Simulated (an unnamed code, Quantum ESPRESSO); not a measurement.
# The valence band of LaB6 as photoemission sees it, part 2 of 8

Wanted: projected DOS of LaB6, weighted into photoemission and X-ray emission spectra, at several levels of theory.

The unnamed code and Quantum ESPRESSO 7.5; DFT, PBEsol, plane-wave PAW, default files, scalar-relativistic (the session's first sound run).

So far. Step 2 (The base run): The DOS rests on a finite mesh, so a small value at the Fermi level is uncertain. At the Fermi level the DOS is 0.86 states/eV a cell, and on the broadened curves B 2p holds 45 % of the total there.

**3. With spin–orbit coupling**

This step: DFT, PBEsol, plane-wave PAW, default files, with spin-orbit coupling (unnamed code).

Spin–orbit coupling splits and shifts levels of heavy atoms, so the bands are solved again with spinors.

Contents of input.yaml:

```yaml
crystal:
  lattice:
    - [4.157, 0.0, 0.0]
    - [0.0, 4.157, 0.0]
    - [0.0, 0.0, 4.157]
  atoms:
    - { symbol: La, position: [0.0, 0.0, 0.0] }
    - { symbol: B, position: [0.5, 0.5, 0.8025] }
    - { symbol: B, position: [0.5, 0.5, 0.1975] }
    - { symbol: B, position: [0.5, 0.8025, 0.5] }
    - { symbol: B, position: [0.8025, 0.5, 0.5] }
    - { symbol: B, position: [0.5, 0.1975, 0.5] }
    - { symbol: B, position: [0.1975, 0.5, 0.5] }
kpoints:
  mp_grid: { grid: [8, 8, 8] }
  band_path:
    path:
      - [[0.0, 0.0, 0.0], [0.0, 0.5, 0.0], [0.5, 0.5, 0.0], [0.0, 0.0, 0.0], [0.5, 0.5, 0.5], [0.0, 0.5, 0.0]]
      - [[0.5, 0.5, 0.5], [0.5, 0.5, 0.0]]
    npoints: 15
scf:
  occupations: { method: fermi_dirac, width: 0.05 }
  n_extra_bands: 36
hamiltonian:
  xc: pbesol
  pseudopotentials: { kind: paw_fr }
output:
  forces: true
  stress: true
  dos:
    projected: true
    de: 0.05
    e_range: [-28, 12]
    nscf_kmesh: { grid: [14, 14, 14] }
    method: { smearing: { sigma: 0.08, scheme: gaussian } }
  fatbands: true
magnetization:
  noncollinear: true
  spin_orbit: true
```

On the command line:

```console
$ dft run input.yaml --threads 2 --pin off --max-ram 6144MiB --backend cpu --events-out ev --progress --plain --runs-dir out
```

Numbers of over 12 decimals in the logs are rounded to 6 here.

Log:

```text
[...]
non-collinear run that drives no moment, with spin-orbit: no starting moment large enough to seed its density (crystal.atoms[].spin), no starting occupations that ask for one, no magnetisation constraint and no magnetic field, so the semilocal B_xc is pinned to zero
Crystal: 7 atoms, lattice volume = 71.836 Å³
Basis set: ecut = 420 eV, 1365 PW (Γ), exchange–correlation on 60×60×60 points (8 copies of the dense FFT grid, shifted against one another)
Bands: 65, of which v1, the nominal top of the filled ones, is band 29 counted from 1 (28 counted from 0)
Symmetry: 48 space group operations + 48 with time reversal
[...]
k-points: 35 of 512
Projection manifold: j_resolved (fully-relativistic pseudo-atomic orbitals)
[...]
SCF iter   1: F=—  HF=-7088.569124 eV  |F-HF|=—  |Δ(HF+E_count)|=         —  Δρ=6.97e-2  dr2=6.45e0  dr2_m=0.00e0 (ungated)  ethr=3.10e-3  |M|=0.00e0 ∫|m|=0.00e0 μB  |m|>n=0.0e0 m-floor=0.0e0 τ_xc=0.0e0  β_m=0.30  ⟨swp⟩=5.2  Hψ=10682  notcnv=0  defer=271
[...]
spin=Noncollinear: Kerker preconditioning applied to the charge; magnetization (m_x, m_y, m_z) channels mix plain (no charge-response kernel on spin).
SCF iter   2: F=—  HF=-7087.619937 eV  |F-HF|=—  |Δ(HF+E_count)|=   9.49e-1  Δρ=5.13e-2  dr2=3.66e0  dr2_m=0.00e0 (ungated)  ethr=3.10e-3  |M|=0.00e0 ∫|m|=0.00e0 μB  |m|>n=0.0e0 m-floor=0.0e0 τ_xc=0.0e0  β_m=0.65  ⟨swp⟩=2.0  Hψ=2899  notcnv=0  defer=958
[...]
SCF iter   8: F=-7086.417199 eV  HF=-7086.417199 eV  |F-HF|=4.92e-9  |Δ(HF+E_count)|=   2.40e-7  Δρ=6.44e-6  dr2=2.33e-8  dr2_m=0.00e0 (ungated)  ethr=3.45e-10  |M|=0.00e0 ∫|m|=0.00e0 μB  |m|>n=0.0e0 m-floor=0.0e0 τ_xc=0.0e0  ⟨swp⟩=11.1  Hψ=14953  notcnv=0
SCF 1 converged in 8 iterations: F = -7086.417199 eV  dr2 = 2.33e-8
[...]
NSCF: frozen V_eff on 92 k-points
[...]
SCF converged after 8 iterations
Magnetization: |M| = 0.0000 μB,  M = (+0.0000, +0.0000, +0.0000) μB
Absolute magnetization: 0.0000 μB (∫|m|)
  site 0: m = (+0.0000, +0.0000, +0.0000) μB, |m| = 0.0000 μB  (R = 1.26 Å)
  site 1: m = (+0.0000, +0.0000, +0.0000) μB, |m| = 0.0000 μB  (R = 0.68 Å)
  site 2: m = (+0.0000, +0.0000, +0.0000) μB, |m| = 0.0000 μB  (R = 0.68 Å)
  site 3: m = (+0.0000, +0.0000, +0.0000) μB, |m| = 0.0000 μB  (R = 0.68 Å)
  site 4: m = (+0.0000, +0.0000, +0.0000) μB, |m| = 0.0000 μB  (R = 0.68 Å)
  site 5: m = (+0.0000, +0.0000, +0.0000) μB, |m| = 0.0000 μB  (R = 0.68 Å)
  site 6: m = (+0.0000, +0.0000, +0.0000) μB, |m| = 0.0000 μB  (R = 0.68 Å)
Free energy (F): -7086.417199 eV
[...]
Internal energy: -7086.410558 eV  (E = F + TS)
E sigma→0 (E₀):  -7086.413879 eV
Entropy (-TS):   -0.006642 eV (-0.949 meV/atom)
Fermi energy:    11.892046 eV
[...]
--- Forces (eV/Å), atoms counted from 1 ---
  atom   1  La     0.00000000     0.00000000     0.00000000
  atom   2  B     -0.00000000     0.00000000    -0.63354841
  atom   3  B     -0.00000000     0.00000000     0.63354841
  atom   4  B      0.00000000    -0.63354841     0.00000000
  atom   5  B     -0.63354841    -0.00000000     0.00000000
  atom   6  B     -0.00000000     0.63354841     0.00000000
  atom   7  B      0.63354841     0.00000000    -0.00000000
  max |Σ_I F_I| component: 2.05e-16 eV/Å
--- Stress (GPa, compression-positive) ---
       -3.837600       0.000000       0.000000
        0.000000      -3.837600       0.000000
        0.000000       0.000000      -3.837600
  P = ⅓ Tr σ = -3.8376 GPa (-38.376 kbar)
--- Band table (eV; the first three rows and the last of 35) ---
  k-point 0: bands = [... 25 lower, 10.2333, 10.2520, 10.2520, 12.1418, 12.1418, 12.1576, 12.1576, 12.1576, ... 32 higher]
  k-point 1: bands = [... 25 lower, 9.8025, 10.2911, 10.2911, 11.4612, 11.4612, 12.6492, 12.6492, 12.6501, ... 32 higher]
  k-point 2: bands = [... 25 lower, 9.1723, 10.4216, 10.4216, 10.4741, 10.4741, 13.2448, 13.2448, 13.2805, ... 32 higher]
  k-point 34: bands = [... 25 lower, 9.6458, 9.6486, 9.6486, 13.4546, 13.4546, 13.6242, 13.6242, 13.6242, ... 32 higher]
```

The job ended after 2.3 min (2 threads of Arm Neoverse V2, shared host; peak memory 0.82 GiB).

Numbers from this step:

```
free energy                                    : -7086.4172 eV
energy at zero smearing                        : -7086.4139 eV
smearing term TS                               : 0.006642 eV
pressure                                       : -3.838 GPa
share of occupied states in no projected shell : 0.0028 of the occupied states in the window
DOS at the Fermi level                         : 0.9961 states/eV/cell
```

Electronic bands along the path, in eV, zero at the Fermi level; # counts the bands kept:

```csv
point,#19,#20,#21,#22,#23,#24,#25,#26
Γ,0.17,0.17,0.19,0.19,0.19,0.19,1.49,1.49
0.47 of the way,-1.37,-1.37,1.22,1.22,1.25,1.25,1.59,1.59
X,-1.33,-1.33,1.47,1.47,1.56,1.56,1.60,1.60
0.47 of the way,-0.97,-0.97,1.10,1.10,1.83,1.83,1.91,1.91
M,0.98,0.98,1.06,1.06,1.87,1.87,1.94,1.94
0.47 of the way,-0.05,-0.05,0.14,0.14,1.79,1.79,1.84,1.84
Γ,0.17,0.17,0.19,0.19,0.19,0.19,1.49,1.49
0.47 of the way,0.96,0.96,0.99,0.99,1.05,1.05,1.90,1.90
R,1.49,1.49,1.66,1.66,1.66,1.66,1.80,1.80
0.53 of the way,0.19,0.19,1.53,1.53,1.64,1.64,1.88,1.88
X,-1.33,-1.33,1.47,1.47,1.56,1.56,1.60,1.60
jump to R,1.49,1.49,1.66,1.66,1.66,1.66,1.80,1.80
0.53 of the way,1.39,1.39,1.45,1.45,1.76,1.76,1.84,1.84
M,0.98,0.98,1.06,1.06,1.87,1.87,1.94,1.94
```

Of the projections kept (La s, La p, La d, La f, B s, B p, not projected), the largest for each band there; the rest of the weight can lie on other orbitals:

```csv
point,#19,#20,#21,#22,#23,#24,#25,#26
Γ,B p 0.57,B p 0.57,B p 0.58,B p 0.58,B p 0.58,B p 0.58,La d 0.81,La d 0.81
X,B p 0.89,B p 0.89,La f 0.94,La f 0.94,La d 0.43,La d 0.43,B p 0.44,B p 0.44
M,La f 0.60,La f 0.60,La f 0.62,La f 0.62,La f 0.96,La f 0.96,La f 0.98,La f 0.98
Γ,B p 0.57,B p 0.57,B p 0.58,B p 0.58,B p 0.58,B p 0.58,La d 0.81,La d 0.81
R,La f 0.90,La f 0.90,La f 0.98,La f 0.98,La f 0.98,La f 0.98,La f 0.94,La f 0.94
X,B p 0.89,B p 0.89,La f 0.94,La f 0.94,La d 0.43,La d 0.43,B p 0.44,B p 0.44
```

Maxima picked by a test of local sharpness, so broad peaks and shoulders can be missing; peaks within 0.45 eV of a curve's cut are left out. Valence peaks, by row, the first 40 of 68 rows:

```csv
photon energy (eV),binding energy (eV),height (% of the maximum within 13 eV),main shell,its share (%)
21.2,9.6,65.67,B 2p,59.38
21.2,8.75,41.98,B 2p,63.92
21.2,8.25,41.28,B 2p,67.16
21.2,7.7,42.99,B 2p,70.38
21.2,6.95,26.31,B 2p,69.28
21.2,6.4,41.99,B 2p,70.98
21.2,5.35,54.14,B 2p,76.59
21.2,4.2,100,B 2p,77.09
21.2,3.1,89.85,B 2p,87.4
21.2,1.7,27.56,B 2p,68.41
21.2,0.9,18.54,La 5d,59.97
21.2,0.35,23.87,La 5d,58.57
150,18.5,197.4,La 5p,95.03
150,16.4,188.5,La 5p,82.93
150,16.05,185.7,La 5p,94.56
150,14.55,132.4,B 2s,62.75
150,9.6,100,B 2s,73.82
150,8.75,59.49,B 2s,69.64
150,8.3,53.71,B 2s,66.59
150,7.75,49.39,B 2s,62.44
150,5.55,43.64,B 2s,33.98
150,4.8,53.59,B 2p,35.51
150,4.15,73.43,La 4f,40.08
150,3.1,85.1,La 4f,54.9
150,0.85,42.06,La 4f,87.34
150,0.35,85.58,La 4f,91.79
1487,18.5,1710,La 5p,99.56
1487,16.4,1442,La 5p,98.38
1487,16.05,1602,La 5p,99.48
1487,14.55,301.5,La 5p,77.74
1487,9.65,100,B 2s,40.66
1487,8.75,49.19,B 2s,46.96
1487,8.3,43.1,B 2s,46.27
1487,7.7,39.51,La 5d,44.42
1487,6.4,37.97,La 5d,56.19
1487,5.35,51.65,La 5d,56.53
1487,4.2,77.79,La 5d,73.83
1487,3.4,54.22,La 5d,63.47
1487,0.9,42.79,La 5d,73.65
1487,0.35,63.69,La 5d,62.22
```

Spectra as before, but with a recipe of its own (widths, and in some runs the light), which changes peak heights and what is resolved: Gaussian 0.2 eV, Lorentzian 0.1 eV plus 0 times the binding energy, unpolarised light, analyser at 54.7°, Fermi edge at 300 K; some photon energies differ too.

The two runs compared:

```csv
quantity,this run,base run,difference
DOS at the Fermi level (states/eV/cell),0.9961,0.863,0.133
```

**4. With a Hubbard U**

This step: DFT, PBEsol+U, plane-wave PAW, default files, scalar-relativistic (unnamed code).

Semilocal functionals spread d and f electrons too much; a Hubbard U localises them.

input.yaml: that of step 3 with these lines changed.

```diff
@@ -22,6 +22,7 @@
   occupations: { method: fermi_dirac, width: 0.05 }
-  n_extra_bands: 36
+  n_extra_bands: 18
 hamiltonian:
   xc: pbesol
-  pseudopotentials: { kind: paw_fr }
+  pseudopotentials: { kind: paw }
+  hubbard: [{ species: La, l: f, u_eff: 6 }]
 output:
@@ -34,6 +35,2 @@
     nscf_kmesh: { grid: [14, 14, 14] }
-    method: { smearing: { sigma: 0.08, scheme: gaussian } }
   fatbands: true
-magnetization:
-  noncollinear: true
-  spin_orbit: true
```

Log:

```text
[...]
B: projections on atomic orbitals take those of the free atom [He] 2s2 2p1, of charge +0.00 (hamiltonian.pseudopotentials.projection_atoms); the dataset's partial waves leave at most 3.0e-9 of an orbital's norm unspanned inside its sphere
[...]
Crystal: 7 atoms, lattice volume = 71.836 Å³
Basis set: ecut = 420 eV, 1365 PW (Γ), exchange–correlation on 60×60×60 points (8 copies of the dense FFT grid, shifted against one another)
Bands: 33, of which v1, the nominal top of the filled ones, is band 15 counted from 1 (14 counted from 0)
Symmetry: 48 space group operations
[...]
k-points: 35 of 512
[...]
SCF iter   1: F=—  HF=-7083.055355 eV  |F-HF|=—  |Δ(HF+E_count)|=         —  Δρ=7.15e-2  dr2=6.98e0  ethr=3.10e-3  ⟨swp⟩=5.8  Hψ=4657  notcnv=0  defer=93
[...]
SCF iter   7: F=-7080.648297 eV  HF=-7080.648297 eV  |F-HF|=7.22e-10  |Δ(HF+E_count)|=   1.03e-7  Δρ=3.45e-6  dr2=5.75e-9  ethr=3.45e-10  ⟨swp⟩=11.5  Hψ=7506  notcnv=0
SCF 1 converged in 7 iterations: F = -7080.648297 eV  dr2 = 5.75e-9
[...]
SCF converged after 7 iterations
Free energy (F): -7080.648297 eV
[...]
Internal energy: -7080.642906 eV  (E = F + TS)
E sigma→0 (E₀):  -7080.645601 eV
Entropy (-TS):   -0.005391 eV (-0.770 meV/atom)
Fermi energy:    12.145606 eV
[...]
--- Forces (eV/Å), atoms counted from 1 ---
  atom   1  La    -0.00000000     0.00000000    -0.00000000
  atom   2  B     -0.00000000    -0.00000000    -0.71763787
  atom   3  B      0.00000000     0.00000000     0.71763787
  atom   4  B      0.00000000    -0.71763787     0.00000000
  atom   5  B     -0.71763787    -0.00000000     0.00000000
  atom   6  B     -0.00000000     0.71763787     0.00000000
  atom   7  B      0.71763787     0.00000000    -0.00000000
  max |Σ_I F_I| component: 3.33e-16 eV/Å
--- Stress (GPa, compression-positive) ---
       -2.511446       0.000000       0.000000
        0.000000      -2.511446       0.000000
        0.000000       0.000000      -2.511446
  P = ⅓ Tr σ = -2.5114 GPa (-25.114 kbar)
--- Band table (eV; the first three rows and the last of 35) ---
  k-point 0: bands = [... 11 lower, 10.2867, 10.2867, 10.2867, 12.8287, 12.8287, 12.8287, 13.3566, 13.3566, ... 14 higher]
  k-point 1: bands = [... 11 lower, 9.8798, 9.8798, 10.3569, 11.6959, 13.3899, 13.3899, 13.5342, 14.5582, ... 14 higher]
  k-point 2: bands = [... 11 lower, 9.2633, 9.2633, 10.5444, 10.5453, 13.9431, 13.9431, 14.0200, 15.0419, ... 14 higher]
  k-point 34: bands = [... 11 lower, 9.7511, 9.7511, 9.7511, 15.3152, 15.7631, 15.7631, 15.7631, 15.9626, ... 14 higher]
Occupation matrices written to <dir>
```

Elapsed: 11 s, on 2 threads; peak memory 0.53 GiB.

This step gave:

```yaml
free_energy: -7080.6483 eV
energy_at_zero_smearing: -7080.6456 eV
smearing_term_ts: 0.005391 eV
fermi_energy: 12.15 eV
pressure: -2.511 GPa
dos_at_the_fermi_level: 0.7575 states/eV/cell
```

Electronic bands along the path, in eV, zero at the Fermi level; # counts the bands kept:

```csv
point,#6,#7,#8,#9,#10,#11,#12,#13
Γ,-7.15,-1.92,-1.92,-1.92,0.62,0.62,0.62,1.15
0.47 of the way,-5.02,-2.87,-2.87,-1.69,-1.52,1.73,1.73,1.73
X,-3.48,-3.48,-3.31,-2.79,-1.33,1.32,1.32,2.05
0.47 of the way,-4.72,-4.04,-3.14,-3.03,-1.11,1.43,3.15,3.19
M,-4.59,-4.59,-2.95,-2.95,1.68,1.68,2.45,2.94
0.47 of the way,-4.51,-4.35,-3.80,-2.56,0.03,0.03,2.61,2.65
Γ,-7.15,-1.92,-1.92,-1.92,0.62,0.62,0.62,1.15
0.47 of the way,-4.55,-4.17,-4.17,-3.31,1.09,1.09,1.74,3.00
R,-4.86,-2.46,-2.46,-2.46,3.11,3.56,3.56,3.56
0.53 of the way,-4.61,-4.26,-3.41,-2.83,0.21,2.03,2.90,3.20
X,-3.48,-3.48,-3.31,-2.79,-1.33,1.32,1.32,2.05
jump to R,-4.86,-2.46,-2.46,-2.46,3.11,3.56,3.56,3.56
0.53 of the way,-4.78,-4.35,-2.62,-2.62,2.46,2.46,2.88,3.13
M,-4.59,-4.59,-2.95,-2.95,1.68,1.68,2.45,2.94
```

Of the projections kept (La s, La p, La d, La f, B s, B p, not projected), the largest for each band there; the rest of the weight can lie on other orbitals:

```csv
point,#6,#7,#8,#9,#10,#11,#12,#13
Γ,B p 0.50,B p 0.79,B p 0.79,B p 0.79,B p 0.82,B p 0.82,B p 0.82,La d 0.81
X,B p 0.94,B p 0.94,B p 0.93,La d 0.61,B p 0.95,La d 0.45,La d 0.45,La d 0.98
M,B p 0.77,B p 0.77,B p 0.97,B p 0.97,B p 0.68,B p 0.68,La d 0.87,La d 0.75
Γ,B p 0.50,B p 0.79,B p 0.79,B p 0.79,B p 0.82,B p 0.82,B p 0.82,La d 0.81
R,B p 0.88,B p 0.99,B p 0.99,B p 0.99,La f 0.69,La f 0.88,La f 0.88,La f 0.88
X,B p 0.94,B p 0.94,B p 0.93,La d 0.61,B p 0.95,La d 0.45,La d 0.45,La d 0.98
```

The DOS has structure finer than the step of the table below, so its rows give means over 1 eV, whole bins alone (the curve runs from -19.4 to 6.38 eV). Peaks (eV: height): total -17.2: 12.3, -14.7: 9.81, -9.8: 4.55, 4.0: 32.8; B 2p -14.7: 5.14, -4.8: 3.34, -4.2: 3.36, -3.4: 3.52; B 2s -17.7: 0.476, -14.7: 3.53, -9.8: 1.71, 4.2: 0.430; La 5d 2.9: 3.83, 3.3: 3.13, 4.0: 3.11, 5.1: 1.41; La 6p -14.7: 0.781, -9.7: 0.215, -4.8: 0.242.

DOS against E, zero at the Fermi level; means over each step; 7 of 9 lines; values in states/eV/cell:

```csv
E (eV),total,B 2p,B 2s,La 5d,La 6p,La 4f,La 6s
-18,2.74,0.255,0.144,0.0138,0,2.0e-4,0.0175
-17,3.26,0.168,0.0187,0.00965,0,3.2e-4,0.00567
-16,7.0e-4,1.6e-4,3.9e-4,0,1.7e-5,0,1.2e-4
-15,2.00,0.977,0.757,0.0487,0.170,0.00140,0.0321
-14,0.00114,8.1e-4,3.2e-4,4.8e-6,1.7e-6,0,0
-13,0,0,0,0,0,0,0
-12,0,0,0,0,0,0,0
-11,0.0592,0.0291,0.0204,0.00239,8.2e-4,0,0.00304
-10,2.19,1.05,0.806,0.129,0.0977,0.00337,0.0466
-9,1.94,1.02,0.679,0.111,0.0971,0.00550,0.0146
-8,1.67,1.04,0.450,0.0993,0.0508,0.00468,0.00667
-7,1.04,0.694,0.232,0.0789,0.0190,0.00322,0.0123
-6,1.68,1.23,0.233,0.156,0.0153,0.00714,0.0164
-5,2.68,2.15,0.173,0.225,0.0789,0.0121,0.0142
-4,3.08,2.54,0.150,0.314,0.0415,0.0226,0.00359
-3,3.02,2.71,0.102,0.149,0.0131,0.0298,0.00716
-2,0.831,0.661,0.0155,0.130,0.00301,0.0162,0.00167
-1,0.471,0.244,0.00710,0.198,3.0e-4,0.0157,0.00146
0,0.776,0.382,0.0157,0.322,0.00114,0.0390,0.00374
1,1.52,0.739,0.0723,0.543,0.00454,0.114,0.00609
2,2.10,0.785,0.131,0.915,0.00343,0.204,0.00645
3,5.18,0.903,0.312,2.67,0.00388,1.12,0.0546
4,14.0,0.695,0.260,1.56,0.00405,11.3,0.0557
5,3.93,1.45,0.293,0.965,0.00601,0.833,0.250
```

Simulated valence spectra by photon energy, shown to 13 eV, since a deeper line would dwarf them at some energies; the 100 % can be that line's tail at the edge; this run's widths, added to any smearing of the DOS itself: Gaussian 0.3 eV, Lorentzian 0.1 eV. Intensity against binding energy, zero at the Fermi level; values in % of the maximum within 13 eV:

```csv
binding energy (eV),21.2 eV,150 eV,1486.7 eV,5414.7 eV,5950 eV
-1.0,0.493,0.430,0.728,0.556,0.532
-0.5,1.01,0.954,1.66,1.11,1.05
0.0,14.1,15.3,27.3,16.1,14.9
0.5,22.9,22.6,43.8,26.0,24.1
1.0,17.9,15.0,32.8,19.8,18.4
1.5,19.2,14.9,27.2,16.3,15.1
2.0,25.6,19.0,21.7,12.6,11.7
2.5,41.1,27.1,22.3,12.6,11.8
3.0,86.8,54.5,33.3,18.2,16.9
3.5,91.0,57.0,49.6,29.1,27.1
4.0,83.9,48.6,57.9,37.4,35.2
4.5,98.7,52.2,70.3,49.5,47.1
5.0,70.1,42.1,47.1,39.3,38.4
5.5,60.0,38.1,51.5,50.4,50.0
6.0,43.2,31.9,38.2,33.1,32.5
6.5,36.1,31.3,30.1,20.0,19.0
7.0,27.6,25.3,23.2,16.1,15.4
7.5,29.8,27.7,24.3,15.7,14.9
8.0,40.5,42.6,34.5,22.9,21.8
8.5,38.8,46.0,37.5,26.3,25.3
9.0,42.7,56.0,46.5,34.7,33.6
9.5,55.4,77.5,70.5,63.1,62.5
10.0,50.4,70.9,75.3,82.2,82.8
10.5,10.9,15.8,20.0,29.0,29.8
11.0,1.34,1.93,2.76,3.71,3.76
11.5,-,0.955,1.74,2.45,2.47
12.0,-,0.722,1.64,2.44,2.45
12.5,-,0.665,1.77,2.72,2.74
```

Spectra as before, but with a recipe of its own (widths, and in some runs the light), which changes peak heights and what is resolved: Gaussian 0.3 eV, Lorentzian 0.1 eV plus 0 times the binding energy, unpolarised light, analyser at 60°, Fermi edge at 20 K; some photon energies differ too.

The two runs compared:

```csv
quantity,this run,base run,difference
DOS at the Fermi level (states/eV/cell),0.7575,0.863,-0.106
```

(Part 2 of 8 ends here.)

[Logs are printed without paths, hosts, clocks, repeated set-up lines and the standing remarks that a program may print on its own settings, such as how far it seeks lower states.]

[Hosts, paths, dates, database ids (printed as entryN), source tags and the programs' standing remarks are cut or masked in the printed files.]

[Maps of the electrostatic potential energy from the unnamed code leave out the sawtooth potential of an applied field or a dipole correction, so their vacuum need not be flat; work functions include it.]

[Peak lists hold at most the 14 tallest peaks of each spectrum; further lines can be left out.]
